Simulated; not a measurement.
# V_B-O_P (0) in a 64-atom cell of BP (F-43m), part 3 of 3

Aim: the structure, spin and electronic states of V_B-O_P in BP (F-43m) with charge 0. The model is a cell of 64 host atoms with 1 site emptied and 1 O put on a site of the host.

Plane-wave PAW DFT, r2SCAN; relaxation and single points of a defect supercell.

So far. Step 3 (Single point): Under r2SCAN at the first k-point of a 2×2×2 shifted mesh, the highest filled state is spin up, spread over 11 of 63 atoms, and the lowest empty one, 0.87 eV above it, is spin down, spread over 8 of 63 atoms.

### 4. One more run at this charge

Level of this step: plane-wave DFT, r2SCAN; single point of a neutral defect supercell on the structure relaxed with r2SCAN, settings changed.

A result that moves with a numerical setting isn't converged in it, so settings are changed against the first run's last step.

Input file q0_M2.try0/input.yaml:

```yaml
crystal:
  lattice:
    - [9.07308355, 0.0, 0.0]
    - [0.0, 0.0, -9.07308355]
    - [0.0, 9.07308355, 0.0]
  atoms:
    - { symbol: B, position: [-7.951e-05, -7.055e-05, -0.00055037] }
    - { symbol: B, position: [-0.00224376, 0.24887442, 0.24838712] }
[... 5 atom lines left out ...]
    - { symbol: O, position: [0.34864263, 0.34862398, 0.34815415] }
[... 3 atom lines left out ...]
    - { symbol: B, position: [0.25896394, 0.25892044, 0.47752461] }
[... 1 atom line left out ...]
    - { symbol: P, position: [0.13109692, 0.37775683, 0.61767823] }
    - { symbol: P, position: [0.37775415, 0.13107901, 0.61768641] }
[... 3 atom lines left out ...]
    - { symbol: B, position: [0.25893523, 0.47798691, 0.25842616] }
[... 1 atom line left out ...]
    - { symbol: P, position: [0.13108965, 0.61816537, 0.37726069] }
[... 9 atom lines left out ...]
    - { symbol: P, position: [0.37502869, 0.63053198, 0.63004263] }
[... 2 atom lines left out ...]
    - { symbol: B, position: [0.47798747, 0.25897508, 0.25849002] }
[... 2 atom lines left out ...]
    - { symbol: P, position: [0.61816241, 0.13109098, 0.37726663] }
    - { symbol: P, position: [0.61816058, 0.37775851, 0.13060594] }
[... 7 atom lines left out ...]
    - { symbol: P, position: [0.63047272, 0.3750896, 0.62999041] }
[... 6 atom lines left out ...]
    - { symbol: P, position: [0.63047988, 0.63047308, 0.37460912] }
[... 9 atom lines left out ...]
    - { symbol: P, position: [0.87553888, 0.87554161, 0.87505054] }
  host:
    repeats: [2, 2, 2]
    atoms:
      - { symbol: B, position: [0.0, 0.0, 0.0] }
      - { symbol: B, position: [0.0, 0.5, 0.5] }
      # ... 6 more atoms of the perfect host
basis:
  ecutwfc: 500
  xc_grid: 3
hamiltonian:
  xc: r2scan
kpoints:
  mp_grid: { grid: [1, 1, 1] }
magnetization:
  spin_polarized: true
  initial_magnetization: 2
  spin_locking: { lock_magnetization: hard }
scf:
  occupations: { method: fermi_dirac, width: 0.01 }
  mixing: { preconditioner: none }
  max_iter: 60
output:
  forces: true
  eigenvalues: true
  charged_corrections:
    epsilon: 9.31
    static_epsilon: 9.42
    defect_position: [0.4375, 0.4375, 0.4375]
```

Started as:

```
> dft run input.yaml --threads 4 --pin off --max-ram 9420MiB --backend cpu --events-out ev --progress --plain --runs-dir out
```

Numbers of over 12 decimals in the logs are rounded to 6 here.

What it wrote:

```text
[...]
Crystal: 63 atoms, lattice volume = 746.904 Å³
Basis set: ecut = 500 eV, 18949 PW (Γ), exchange–correlation on 216×216×216 points (27 copies of the dense FFT grid, shifted against one another)
Bands: 191, of which v1, the nominal top of the filled ones, is band 127 counted from 1 (126 counted from 0)
Symmetry: 1 space group operations
[...]
k-points: 1
[...]
Starting moments: Σ|m| = 2 μB on 63 of 63 sites
[...]
SCF iter   1: F=—  HF=-28994.912210 eV  |F-HF|=—  |Δ(HF+E_count)|=         —  Δρ=5.30e-2 (↑4.88e-2 ↓5.30e-2)  dr2=1.21e2  dr2_τ=1.89e0  dr2_m=1.58e-1  M=2.000 μB ∫|m|=2.001 μB  β_m=1.20  ethr=3.10e-3  ⟨swp⟩=7.5  Hψ=1946  notcnv=0  defer=33
[...]
SCF iter  14: F=-28975.700465 eV  HF=-28975.700465 eV  |F-HF|=2.62e-8  |Δ(HF+E_count)|=   2.67e-7  Δρ=1.61e-6 (↑1.61e-6 ↓1.61e-6)  dr2=4.06e-8  dr2_τ=5.50e-10  dr2_m=1.13e-10  M=2.000 μB ∫|m|=2.276 μB  ethr=3.94e-11  ⟨swp⟩=23.5  Hψ=2963  notcnv=0
SCF 1 converged in 14 iterations: F = -28975.700465 eV  dr2 = 4.06e-8
[...]
SCF converged after 14 iterations
Magnetization: 2.0000 μB (128.0000 up, 126.0000 down)
Absolute magnetization: 2.2834 μB (∫|ρ↑−ρ↓|, with the PAW one-centre terms)
[...]
Per-site moments (μB) at R_I (Å): [(0.00473647, 0.806349), (0.00346783, 0.804477), (0.00346577, 0.804508), [... 60 left out ...]
Free energy (F): -28975.700465 eV
[...]
Internal energy: -28975.700465 eV  (E = F + TS)
E sigma→0 (E₀):  -28975.700465 eV
Fermi energy:    9.691997 (↑ 9.888455, ↓ 9.516222) eV
[...]
--- Forces (eV/Å), atoms counted from 1 ---
  atom   1  B      0.00086548    -0.00067761    -0.00014155
  atom   2  B      0.00102504     0.00156730    -0.00150096
  [... 5 atoms left out ...]
  atom   8  O     -0.00153221    -0.00238859     0.00076036
  [... 3 atoms left out ...]
  atom  12  B     -0.00265460    -0.00198647    -0.00333419
  [... 1 atom left out ...]
  atom  14  P     -0.00159576     0.00345970     0.00009378
  atom  15  P      0.00216275     0.00306031     0.00213361
  [... 3 atoms left out ...]
  atom  19  B      0.00035233     0.00296788    -0.00071671
  [... 11 atoms left out ...]
  atom  31  P      0.00410443     0.00163548    -0.00132957
  [... 2 atoms left out ...]
  atom  34  B     -0.00057489    -0.00221420     0.00186352
  [... 2 atoms left out ...]
  atom  37  P      0.00406864     0.00198336     0.00201461
  [... 8 atoms left out ...]
  atom  46  P      0.00408095     0.00281651     0.00157285
  [... 6 atoms left out ...]
  atom  53  P      0.00387109    -0.00174691    -0.00327498
  [... 10 atoms left out ...]
  max |Σ_I F_I| component: 4.44e-4 eV/Å
--- Band table (eV) ---
[...]
```

It took 39 s on 4 threads of Arm Neoverse V1, shared host; peak memory 1.9 GiB.

The change under test: scf.mixing.preconditioner = "none" and basis.xc_grid = 3 (was 2). Keys that steer the run, such as step limits, occupations and the start, can differ too, as the input shows.

The energy moves by -0.001 eV against the sound run on this structure.

From the caveats of place-levels on the r2SCAN run of this state at a 2×2×2 shifted mesh, each cut to its opening words:

- charge 0 (2 μB): its displacements don't fall off away from the defect: farther atoms stand 0.018 Å off the host's places
- charge 0 (2 μB): flagged: stability check not made

### 5. What came out

```json
{
  "charge": "0",
  "total moment": "2.00 μB, locked in the input",
  "energy gained in the first finished relaxation of this state as set up": "2.98 eV, from the randomly displaced start",
  "largest displacement from the ideal sites": "0.42 Å",
  "atoms nearest to the centre": "O 1.40, B 2.32, B 2.32, B 2.32, P 2.54, P 2.54, P 2.54 Å",
  "highest filled state at the first k-point": "spin up, spread over 11 of 63 atoms",
  "lowest empty state at the first k-point": "0.87 eV above it, spin down, spread over 8 of 63 atoms"
}
```

In words: At charge 0 the cell relaxes by 2.98 eV from its start (a figure that depends in part on that start) in its first finished relaxation; after the last one (r2SCAN) atoms stand up to 0.42 Å from the ideal sites; at the first k-point the highest filled state is spread over 11 of 63 atoms and the lowest empty one lies 0.87 eV above it. place-levels (r2SCAN) holds charge 0 at 2 μB. The energy fell by 2.979 eV from the randomly displaced start; against the sites as typed, O8 ends farthest off, by 0.42 Å, once the mean shift is taken out. Limits: r2SCAN makes the gap too small and tends to spread out bound carriers; force components of up to 0.24 eV/Å remain in a run at the final settings.

[Logs are printed without paths, hosts, clocks, repeated set-up lines and the standing remarks that a program may print on its own settings, such as how far it seeks lower states.]

[Hosts, paths, dates, database ids (printed as entryN), source tags and the programs' standing remarks are cut or masked in the printed files.]

[A defect's name tells the site on which it was built; relaxed atoms can leave that site.]

[For some hosts the program warned that the k-mesh of the response run may be too coarse for force constants and the static dielectric constant; such warnings are not shown here.]
